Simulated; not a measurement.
## AlCo (Pm-3m): pressure against volume, fitted and tested on a withheld row

System: AlCo (Pm-3m), 1 Al and 1 Co in the cell. From the study “AlCo (Pm-3m): zone-centre modes under pressure”.

Method: DFT LDA, scalar-relativistic, plane waves, PAW; PAW set soft_1. Settings shared by all rows: cutoff 420 eV. The runs are without spin polarisation, although Co often carries a moment. The PAW files were made for PBE; the program adapts parts of them to the functional of the run, but their partial waves stay those of PBE, an approximation that was not tested in this session. Only the zone centre was solved, so an instability at another wavevector cannot show here.

Each row is one cell with its response, relaxed at fixed volume as far as symmetry leaves anything free; energies are extrapolated to zero smearing, and E0 is that at rest; shape and atoms are relaxed in each cell where symmetry leaves them free; all runs use 16×16×16 k points and Methfessel-Paxton smearing of 0.2 eV.

The table, with one value held back:

| volume (Å³/atom) | pressure (GPa) |
| --- | --- |
| 9.808 | 27.38 |
| 10.026 | 20.68 |
| 10.244 | 14.66 |
| 10.462 | 9.24 |
| 10.68 | 4.38 |
| 10.789 | ? |
| 10.898 | 0.00 |
| 11.116 | -3.94 |
| 11.334 | -7.48 |
| 11.552 | -10.67 |

**Question.** What pressure should the row at volume = 10.789 Å³/atom hold? Fit a suitable law to the other rows.

**Law.** The bulk modulus is B = −dP/d ln V, and it changes with volume, so the pressure is fitted as a parabola in u = ln(V/10.789). In symbols, P = c0 + c1 u + c2 u², with pressure in GPa.

**Fit.** Least squares on 9 rows gives c0 = 2.0996, c1 = -218.668 and c2 = 480.329.

| volume (Å³/atom) | u | computed | fit | computed − fit |
| --- | --- | --- | --- | --- |
| 9.808 | -0.095329 | 27.38 | 27.310 | 0.070 |
| 10.026 | -0.073345 | 20.68 | 20.722 | -0.042 |
| 10.244 | -0.051835 | 14.66 | 14.725 | -0.065 |
| 10.462 | -0.030777 | 9.24 | 9.285 | -0.045 |
| 10.68 | -0.010154 | 4.38 | 4.370 | 0.010 |
| 10.898 | 0.010052 | 0.00 | -0.050 | 0.050 |
| 11.116 | 0.029858 | -3.94 | -4.001 | 0.061 |
| 11.334 | 0.04928 | -7.48 | -7.510 | 0.030 |
| 11.552 | 0.068331 | -10.67 | -10.600 | -0.070 |

At V = 10.789, where u = 0, the slope gives B = −dP/d ln V = 219 GPa. The fit crosses zero pressure at u = 0.00981, V = 10.9 Å³/atom.

**Prediction.** At volume = 10.789 Å³/atom, u = 0, so the law predicts 2.100 GPa. The computed value is 2.13 GPa, 0.030 above the prediction. The row lies between fitted rows, so this is an interpolation. The miss is smaller than the rms residual of the fit, 0.053.

Measured cost of this study's runs, whether or not they are used above (LDA, AlCo, 2 atoms, cutoff 420 eV), all on 4 threads of Arm Neoverse N1, shared host:

| run | k-mesh | runs | wall time |
| --- | --- | --- | --- |
| cell relaxation | 14×14×14 | 1 | 5.7 s |
| cell relaxation | 16×16×16 | 1 | 5.1 s |
| DFPT phonons | 16×16×16 | 10 | 13 to 15 s each |
| SCF | 16×16×16 | 9 | 1.4 to 1.7 s each |

[Hosts, paths, dates, database ids (printed as entryN), source tags and the programs' standing remarks are cut or masked in the printed files.]
